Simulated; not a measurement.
# AlN (F-43m): Pb_Al, q = +1

Aim: the structure, spin and electronic states of Pb_Al in AlN (F-43m) with charge +1. The model is a cell of 54 host atoms with 1 Al taken out and 1 Pb put in.

Main program and level: unnamed code; plane-wave PAW DFT, r2SCAN; relaxation and single points of a defect supercell at fixed charge in a uniform background.

**1. The structure**

The cell holds 54 atoms: 26 Al, 27 N and 1 Pb. Cell: a = 9.269 Å, b = 9.269 Å, c = 9.269 Å, α = 60.0°, β = 60.0°, γ = 60.0°. It derives from AlN (space group F-43m). Nearest the centre at fractional (0.333, 0.667, 0.667): Pb35 at 0.00 Å, N34 at 1.89 Å, N18 at 1.89 Å, N30 at 1.89 Å, N36 at 1.89 Å, Al23 at 3.09 Å, Al31 at 3.09 Å, Al21 at 3.09 Å. The cell carries charge +1.

As a file:

```xyz
54
Lattice="0.0000 6.5542 6.5542 6.5542 0.0000 6.5542 6.5542 6.5542 0.0000" Properties=species:S:1:pos:R:3 pbc="T T T"
Al    0.0000    0.0000    0.0000
N     1.0924    1.0924    1.0924
Al    2.1847    2.1847    0.0000
N     3.2771    3.2771    1.0924
Al    4.3695    4.3695    0.0000
N     5.4618    5.4618    1.0924
Al    2.1847    0.0000    2.1847
N     3.2771    1.0924    3.2771
Al    4.3695    2.1847    2.1847
N     5.4618    3.2771    3.2771
Al    6.5542    4.3695    2.1847
N     7.6466    5.4618    3.2771
Al    4.3695    0.0000    4.3695
N     5.4618    1.0924    5.4618
Al    6.5542    2.1847    4.3695
N     7.6466    3.2771    5.4618
Al    8.7389    4.3695    4.3695
N     9.8313    5.4618    5.4618
Al    0.0000    2.1847    2.1847
N     1.0924    3.2771    3.2771
Al    2.1847    4.3695    2.1847
N     3.2771    5.4618    3.2771
Al    4.3695    6.5542    2.1847
N     5.4618    7.6466    3.2771
Al    2.1847    2.1847    4.3695
N     3.2771    3.2771    5.4618
Al    4.3695    4.3695    4.3695
N     5.4618    5.4618    5.4618
Al    6.5542    6.5542    4.3695
N     7.6466    7.6466    5.4618
Al    4.3695    2.1847    6.5542
N     5.4618    3.2771    7.6466
Al    6.5542    4.3695    6.5542
N     7.6466    5.4618    7.6466
Pb    8.7389    6.5542    6.5542
N     9.8313    7.6466    7.6466
Al    0.0000    4.3695    4.3695
N     1.0924    5.4618    5.4618
Al    2.1847    6.5542    4.3695
N     3.2771    7.6466    5.4618
Al    4.3695    8.7389    4.3695
N     5.4618    9.8313    5.4618
Al    2.1847    4.3695    6.5542
N     3.2771    5.4618    7.6466
Al    4.3695    6.5542    6.5542
N     5.4618    7.6466    7.6466
Al    6.5542    8.7389    6.5542
N     7.6466    9.8313    7.6466
Al    4.3695    4.3695    8.7389
N     5.4618    5.4618    9.8313
Al    6.5542    6.5542    8.7389
N     7.6466    7.6466    9.8313
Al    8.7389    8.7389    8.7389
N     9.8313    9.8313    9.8313
```

Known beforehand: the electronic dielectric constant, 4.64, and the static one, 8.51, computed on the host (DFPT, PBEsol, on the r2SCAN cell), and a cell off the functional's own equilibrium shifts the ionic part.

The cell's shortest repeat is 9.3 Å.

**2. Relaxation, r2SCAN**

Random displacements of about 0.05 Å break the site symmetry at the start, so that the relaxation can reach a distorted minimum if there is one. Forces are taken at one point at (¼, ¼, ¼). The cell holds 1 electron fewer than the neutral one, with a uniform background that keeps it neutral on the whole.

File qp1.relax/input.yaml:

```yaml
crystal:
  lattice:
    - [0.0, 2.18472995, 2.18472995]
    - [2.18472995, 0.0, 2.18472995]
    - [2.18472995, 2.18472995, 0.0]
  atoms:
    - { symbol: Al, position: [0.0, 0.0, 0.0] }
    - { symbol: "N", position: [0.25, 0.25, 0.25] }
  supercell: [3, 3, 3]
  defects: [{ substitution: { at: 34, symbol: Pb } }]
total_charge: 1
basis:
  ecutwfc: 500
  xc_grid: 2
hamiltonian:
  xc: r2scan
  pseudopotentials: { kind: paw, paw: { folder: soft_1 } }
kpoints:
  mp_grid: { grid: [1, 1, 1], shift: [0.25, 0.25, 0.25] }
scf:
  occupations: { method: fixed }
  max_iter: 100
output:
  forces: true
  charged_corrections: { epsilon: 4.64, static_epsilon: 8.51 }
relax:
  f_tol: 0.02
  max_steps: 80
  random_displacement: { amplitude: 0.05, seed: 4859 }
checkpoint:
  write: "../qp1.relax.run"
  compress: false
  write_wavefunctions: true
  write_every: 100000
```

Launch:

```sh
$ dft run input.yaml --threads 4 --pin off --max-ram 7536MiB --backend cpu --events-out ev --progress --plain --runs-dir out
```

Numbers of over 12 decimals in the logs are rounded to 6 here.

What it wrote:

```text
[... repeated set-up lines and file paths are left out, and long positions are rounded to six places ...]
Engine: dft, aarch64-unknown-linux-gnu
Pseudopotentials: kind: paw
Pseudopotential: Al, paw, valence charge 3, recommended cutoff 500 eV (meta_gga), soft_1/Al.paw
Pseudopotential: N, paw, valence charge 5, recommended cutoff 500 eV (meta_gga), soft_1/N.paw
Pseudopotential: Pb, paw, valence charge 14, recommended cutoff 500 eV (meta_gga), soft_1/Pb.paw
Functional definition: r2SCAN
  parameter k0 = 0.174
  parameter k1 = 0.065
  parameter a1 = 4.9479
  exchange = r2scan_x(k0 = k0, k1 = k1, a1 = a1)
  correlation = r2scan_c
Crystal: 54 atoms, lattice volume = 563.102 Å³
Basis set: ecut = 500 eV, 14331 PW (Γ), exchange–correlation on 144×144×144 points (8 copies of the dense FFT grid, shifted against one another)
Bands: 167, of which v1, the nominal top of the filled ones, is band 113 counted from 1 (112 counted from 0)
Symmetry: 1 space group operations
k-points: 1
Non-local potential: Al, projectors of the file, l = 0: 2, l = 1: 2, l = 2: 1
Non-local potential: N, projectors of the file, l = 0: 2, l = 1: 2, l = 2: 1
Non-local potential: Pb, projectors of the file, l = 0: 2, l = 1: 2, l = 2: 2, l = 3: 1
PAW form: soft (Blöchl's): semilocal exchange-correlation on the pseudo side does not see the compensation charge
PAW frozen core: Al, regenerated for the run's functional (the file was generated under x = pbe(κ = 0.804, μ = 0.219515), c = pbe(β = 0.066725))
PAW frozen core: N, regenerated for the run's functional (the file was generated under x = pbe(κ = 0.804, μ = 0.219515), c = pbe(β = 0.066725))
PAW frozen core: Pb, regenerated for the run's functional (the file was generated under x = pbe(κ = 0.804, μ = 0.219515), c = pbe(β = 0.066725))
PAW one-centre angular grid: Al, 302 points (default); XC on 160 Gauss nodes
PAW one-centre angular grid: N, 302 points (default); XC on 160 Gauss nodes
PAW one-centre angular grid: Pb, 590 points (default); XC on 160 Gauss nodes
Initial density: superposition of atomic densities (chi_scale 0.1, normalization cell, long waves kept (reshape's long-wave potential 0.03 eV rms))
Initial wavefunctions: pseudopotential atomic-orbital guess
Functional: x = r2scan, c = r2scan; τ floored in thin density (d = 2e-4 eV/Å³)
SCF iter   1: F=—  HF=-36479.226442 eV  |F-HF|=—  |Δ(HF+E_count)|=         —  Δρ=1.43e-1  dr2=1.41e2  dr2_τ=1.58e1  ethr=3.10e-3  ⟨swp⟩=6.0  Hψ=666  notcnv=0  defer=50
preconditioner: auto → Resta (q_TF=auto, 2.343 Å⁻¹)  ε∞=3.2  [insulator: Δε(μ)=5.492 eV  Ē_g=15.725 eV  n_scr=112 (ndim 8)  ℏωp=23.5 eV  f_vac=0.000  ε∞_Penn≈3.2]
SCF iter   2: F=—  HF=-36443.605098 eV  |F-HF|=—  |Δ(HF+E_count)|=    3.56e1  Δρ=4.87e-2  dr2=9.34e0  dr2_τ=3.06e0  ethr=3.10e-3  ⟨swp⟩=4.0  Hψ=343  notcnv=0  defer=50
SCF iter   3: F=—  HF=-36446.219026 eV  |F-HF|=—  |Δ(HF+E_count)|=    2.61e0  Δρ=2.49e-2  dr2=2.20e0  dr2_τ=1.17e-1  ethr=3.10e-3  ⟨swp⟩=3.0  Hψ=265  notcnv=0  defer=50
SCF iter   4: F=—  HF=-36446.500599 eV  |F-HF|=—  |Δ(HF+E_count)|=   2.82e-1  Δρ=2.68e-3  dr2=3.02e-2  dr2_τ=3.91e-3  ethr=9.73e-4  ⟨swp⟩=4.0  Hψ=236  notcnv=0  defer=52
SCF iter   5: F=—  HF=-36446.500217 eV  |F-HF|=—  |Δ(HF+E_count)|=   3.82e-4  Δρ=1.34e-3  dr2=1.04e-2  dr2_τ=1.61e-3  ethr=1.34e-5  ⟨swp⟩=3.0  Hψ=337  notcnv=0  defer=52
SCF iter   6: F=—  HF=-36446.498217 eV  |F-HF|=—  |Δ(HF+E_count)|=   2.00e-3  Δρ=2.65e-4  dr2=5.08e-4  dr2_τ=1.91e-5  ethr=4.58e-6  ⟨swp⟩=2.0  Hψ=229  notcnv=0  defer=52
SCF iter   7: F=—  HF=-36446.497936 eV  |F-HF|=—  |Δ(HF+E_count)|=   2.80e-4  Δρ=7.49e-5  dr2=2.94e-5  dr2_τ=3.06e-6  ethr=2.25e-7  ⟨swp⟩=4.0  Hψ=313  notcnv=0  defer=52
SCF iter   8: F=-36446.497938 eV  HF=-36446.497942 eV  |F-HF|=3.42e-6  |Δ(HF+E_count)|=   5.26e-6  Δρ=3.14e-5  dr2=5.23e-6  dr2_τ=8.78e-7  ethr=4.42e-9  ⟨swp⟩=5.0  Hψ=589  notcnv=0
SCF 1 converged in 8 iterations: F = -36446.497938 eV  dr2 = 5.23e-6
  greatest PAW one-centre occupation: 0.981 electrons in one spin orbital (limit 2), on the Pb atom at site 34 (counted from 0), in its partial waves of l = 2
relax step   1: F+E_penalty+E_count = -36446.49793831 eV  Δ(F+E_penalty+E_count) = +0.000e0 eV  max|allowed force component| = 4.690e0 eV/Å  Δτ_max = 0.0000 Å  (8 SCF iters, dr2 threshold 1.00e-5 eV, accepted)
[... the SCF cycles and remarks between the steps are left out from here to the last step ...]
relax step   2: F+E_penalty+E_count = -36450.36189398 eV  Δ(F+E_penalty+E_count) = -3.864e0 eV  max|allowed force component| = 1.187e0 eV/Å  Δτ_max = 0.1982 Å  (6 SCF iters, dr2 threshold 1.00e-4 eV, accepted)
relax step   3: F+E_penalty+E_count = -36450.93964682 eV  Δ(F+E_penalty+E_count) = -5.778e-1 eV  max|allowed force component| = 1.151e-1 eV/Å  Δτ_max = 0.0629 Å  (6 SCF iters, dr2 threshold 8.80e-5 eV, accepted)
relax step   4: F+E_penalty+E_count = -36450.93771240 eV  Δ(F+E_penalty+E_count) = +1.934e-3 eV  max|allowed force component| = 2.009e-1 eV/Å  Δτ_max = 0.0343 Å  (6 SCF iters, dr2 threshold 8.29e-7 eV, rejected (line search))
SCF iter   1: F=—  HF=-36450.941389 eV  |F-HF|=—  |Δ(HF+E_count)|=         —  Δρ=1.45e-3  dr2=8.36e-3  dr2_τ=2.68e-2  ethr=3.55e-5  ⟨swp⟩=6.0  Hψ=340  notcnv=0  defer=52
SCF iter   2: F=—  HF=-36450.944308 eV  |F-HF|=—  |Δ(HF+E_count)|=   2.92e-3  Δρ=6.87e-4  dr2=1.93e-3  dr2_τ=2.17e-4  ethr=3.70e-6  ⟨swp⟩=3.0  Hψ=372  notcnv=0  defer=52
SCF iter   3: F=—  HF=-36450.943953 eV  |F-HF|=—  |Δ(HF+E_count)|=   3.56e-4  Δρ=2.69e-4  dr2=3.05e-4  dr2_τ=3.38e-5  ethr=8.56e-7  ⟨swp⟩=2.0  Hψ=229  notcnv=0  defer=52
SCF iter   4: F=—  HF=-36450.943943 eV  |F-HF|=—  |Δ(HF+E_count)|=   1.00e-5  Δρ=6.37e-5  dr2=1.21e-5  dr2_τ=1.12e-6  ethr=1.35e-7  ⟨swp⟩=3.0  Hψ=232  notcnv=0  defer=52
SCF iter   5: F=—  HF=-36450.943698 eV  |F-HF|=—  |Δ(HF+E_count)|=   2.44e-4  Δρ=1.78e-5  dr2=1.62e-6  dr2_τ=2.11e-7  ethr=5.36e-9  ⟨swp⟩=2.0  Hψ=229  notcnv=0  defer=52
SCF iter   6: F=—  HF=-36450.943698 eV  |F-HF|=—  |Δ(HF+E_count)|=   1.91e-7  Δρ=6.09e-6  dr2=2.20e-7  dr2_τ=3.22e-8  ethr=7.17e-10  ⟨swp⟩=2.0  Hψ=230  notcnv=0  defer=52
SCF iter   7: F=-36450.943698 eV  HF=-36450.943698 eV  |F-HF|=2.42e-9  |Δ(HF+E_count)|=   2.56e-8  Δρ=1.90e-6  dr2=1.40e-8  dr2_τ=1.90e-9  ethr=4.42e-11  ⟨swp⟩=5.0  Hψ=511  notcnv=0
SCF 5 converged in 7 iterations: F = -36450.943698 eV  dr2 = 1.40e-8
relax step   5: F+E_penalty+E_count = -36450.94369838 eV  Δ(F+E_penalty+E_count) = -4.052e-3 eV  max|allowed force component| = 1.353e-2 eV/Å  Δτ_max = 0.0139 Å  (7 SCF iters, accepted)
NSCF: frozen V_eff on 1 k-points
the band table was solved once a step of the walk had ended and its energy, with any forces and stress, was formed, with the checks that follow a solve (962 applications of the Hamiltonian). They found nothing against the state; [...]
iter 1 solved again at ethr=6.22e-12 eV; its pass at ethr=3.10e-3 eV (dr2=1.40e-8 eV) is discarded
SCF iter   1: F=—  HF=-36450.943698 eV  |F-HF|=—  |Δ(HF+E_count)|=         —  Δρ=1.90e-6  dr2=1.40e-8  dr2_τ=1.90e-9  ethr=6.22e-12  ⟨swp⟩=1.0  Hψ=467  notcnv=0
SCF iter   2: F=-36450.943698 eV  HF=-36450.943698 eV  |F-HF|=2.86e-9  |Δ(HF+E_count)|=   3.97e-9  Δρ=9.50e-7  dr2=3.18e-9  dr2_τ=3.51e-10  ethr=6.21e-12  ⟨swp⟩=3.0  Hψ=397  notcnv=0
SCF 6 converged in 2 iterations: F = -36450.943698 eV  dr2 = 3.18e-9
NSCF: frozen V_eff on 1 k-points
the band table was solved once a step of the walk had ended and its energy, with any forces and stress, was formed, with the checks that follow a solve (662 applications of the Hamiltonian). They found nothing against the state; [...]
SCF converged after 2 iterations
Free energy (F): -36450.943698 eV
Harris-Foulkes:  -36450.943698 eV  (|F-HF|=2.86e-9)
Internal energy: -36450.943698 eV  (E = F + TS)
E sigma→0 (E₀):  -36450.943698 eV
Fermi energy:    7.145907 eV
--- Per-component energies (eV) ---
  E_band       = 310.149787
  E_kinetic    = 4536.951620
  E_local      = -6972.416113  (includes V_loc(G=0)·N_el)
  E_nonlocal   = 1479.971645
  E_hartree    = 2666.581420
  E_xc         = -2746.900494
  E_vxc        = -3286.037305  (∫ρ·V_xc dr)
  E_paw        = -26293.814149  (= ΣΔE_a)
  E_vpaw       = -959.246401  (= ΣTr[D̂ρ^β])
  E_aug_tail   = -0.000195  (compensation charges beyond the density's cutoff)
  E_vtau       = 177.763593  (kinetic-family band-sum trace: ∫τ·v_τ [+ j·A + Jᵃ·Aᵃ] dr)
  E_ewald      = -9119.921675
  E_core_change = -1.395758  (= ΣΔE_core)
  E_smearing   = -0.000000  (= −TS)
  E_closure    = 0.000000  (closes the sum)
  E_deformation_potential = 17.632056  (in the stress; not in F)
  Σ components = -36450.943698   (vs F -36450.943698, Δ=0.00e0)
--- Forces (eV/Å), atoms counted from 1 ---
  atom   1  Al     0.00013795     0.00259364    -0.00231985
  atom   2  N     -0.00330092    -0.00233777     0.00180705
  [... 2 atoms left out ...]
  atom   5  Al    -0.00112758     0.00171296    -0.00179641
  [... 12 atoms left out ...]
  atom  18  N     -0.00199580    -0.00347762    -0.00190258
  [... 4 atoms left out ...]
  atom  23  Al    -0.00228892     0.00725828     0.00455537
  [... 1 atom left out ...]
  atom  25  Al    -0.00604203    -0.00520736     0.01270518
  [... 4 atoms left out ...]
  atom  30  N      0.00137279    -0.00197027    -0.00200728
  atom  31  Al     0.00004286     0.00594626     0.00360167
  [... 2 atoms left out ...]
  atom  34  N     -0.00183124    -0.00262666    -0.00339808
  atom  35  Pb    -0.00423370     0.00863283     0.00803711
  atom  36  N     -0.00620829    -0.00707011    -0.00534300
  [... 16 atoms left out ...]
  atom  53  Al     0.00402964     0.00347842    -0.00078513
  [... 1 atom left out ...]
  max |Σ_I F_I| component: 8.84e-3 eV/Å
--- Charged-cell corrections in eV (Makov–Payne, q = +1.000 e, ε = 8.510) ---
  F (periodic)     = -36450.943698  (uncorrected; the corrections below are reported, never added to it)
  E_corr1          = +0.295917  (monopole, q²α_M/2εL)
  F Makov-Payne    = -36450.647782  (F + E_corr1; no measured alignment; for a localised charge, not one spread in a band: unchecked)
  no potential alignment in this run, which stands beside a crystal: run the host's input off dft write-host-input, and read the two finished runs by dft place-levels (neither reads a slab, a wire or a sheet, whose cell leaves a vacuum)
--- Band table (eV) ---
  k-point 0: bands = ["-9.8420", "-9.8404", "-9.8338", "-9.0624", [... 159 left out ...] "18.5802", "18.5965", "19.0579", "19.1987"]
--- Relaxed structure (5 steps of the walk, 4 accepted, 0 SCFs on fresh bases) ---
  F+E_penalty+E_count = -36450.94369838 eV   max|allowed force component| = 1.353e-2 eV/Å
  atoms:
    - { symbol: Al, position: [0.000259, -4.018018370475616e-5, 9.655612316331658e-5] }
    - { symbol: N, position: [0.084384, 0.083054, 0.083255] }
    [... 2 atoms left out ...]
    - { symbol: Al, position: [-0.004863, 0.006301, 0.665647] }
    [... 12 atoms left out ...]
    - { symbol: N, position: [0.057484, 0.758139, 0.758314] }
    [... 4 atoms left out ...]
    - { symbol: Al, position: [0.333138, 0.007746, 0.665779] }
    [... 1 atom left out ...]
    - { symbol: Al, position: [0.333023, 0.327457, 0.006561] }
    [... 4 atoms left out ...]
    - { symbol: N, position: [0.425788, 0.389717, 0.758342] }
    - { symbol: Al, position: [0.333146, 0.665615, 0.007905] }
    [... 2 atoms left out ...]
    - { symbol: N, position: [0.425782, 0.758169, 0.389916] }
    - { symbol: Pb, position: [0.335179, 0.667454, 0.667643] }
    - { symbol: N, position: [0.428058, 0.760439, 0.760619] }
    [... 16 atoms left out ...]
    - { symbol: Al, position: [0.675376, 0.665580, 0.665747] }
    [... 1 atom left out ...]
```

Elapsed: 50 s, on 4 threads of Arm Neoverse V1, shared host; peak memory 1.2 GiB; 3.2 min of CPU time.

Relaxation path:

```csv
step,energy less that of the first step (eV),largest force component (eV/Å)
1,0.0000,4.6901
2,-3.8640,1.1868
3,-4.4417,0.1151
4,-4.4398,0.2009
5,-4.4458,0.0135
```

Relaxation step 4 was tried and not accepted.

The atoms that moved most (Å, from the sites as typed, ahead of the random displacement, the mean shift of all atoms taken out):

| atom | dx | dy | dz | length |
| --- | --- | --- | --- | --- |
| N36 | 0.140 | 0.140 | 0.140 | 0.242 |
| N30 | -0.120 | 0.110 | -0.120 | 0.202 |
| N34 | -0.120 | -0.120 | 0.110 | 0.202 |
| N18 | 0.110 | -0.119 | -0.119 | 0.201 |
| Al53 | -0.011 | 0.047 | 0.047 | 0.067 |
| Al23 | 0.047 | -0.011 | 0.046 | 0.067 |
| Al31 | 0.047 | 0.046 | -0.011 | 0.067 |
| Al29 | -0.042 | -0.017 | -0.042 | 0.062 |

The largest force component ends at 0.0135 eV/Å, within the tolerance of 0.02 eV/Å. The energy fell by 4.45 eV, counted from the randomly displaced start.

Neighbours of Pb35 at the end:

```
atom  distance (Å)
 N18         2.102
 N34         2.102
 N30         2.102
 N36         2.110
Al53         3.136
Al31         3.136
Al23         3.136
Al13         3.146
 Al5         3.146
Al51         3.146
Al47         3.147
Al25         3.147
Al21         3.147
Al17         3.168
Al33         3.169
Al29         3.169
```

(Part 1 of 2 ends here.)

[Logs are printed without paths, hosts, clocks, repeated set-up lines and the standing remarks that a program may print on its own settings, such as how far it seeks lower states.]

[Hosts, paths, dates, database ids (printed as entryN), source tags and the programs' standing remarks are cut or masked in the printed files.]

[A defect's name tells the site on which it was built; relaxed atoms can leave that site.]

[For some hosts the program warned that the k-mesh of the response run may be too coarse for force constants and the static dielectric constant; such warnings are not shown here.]
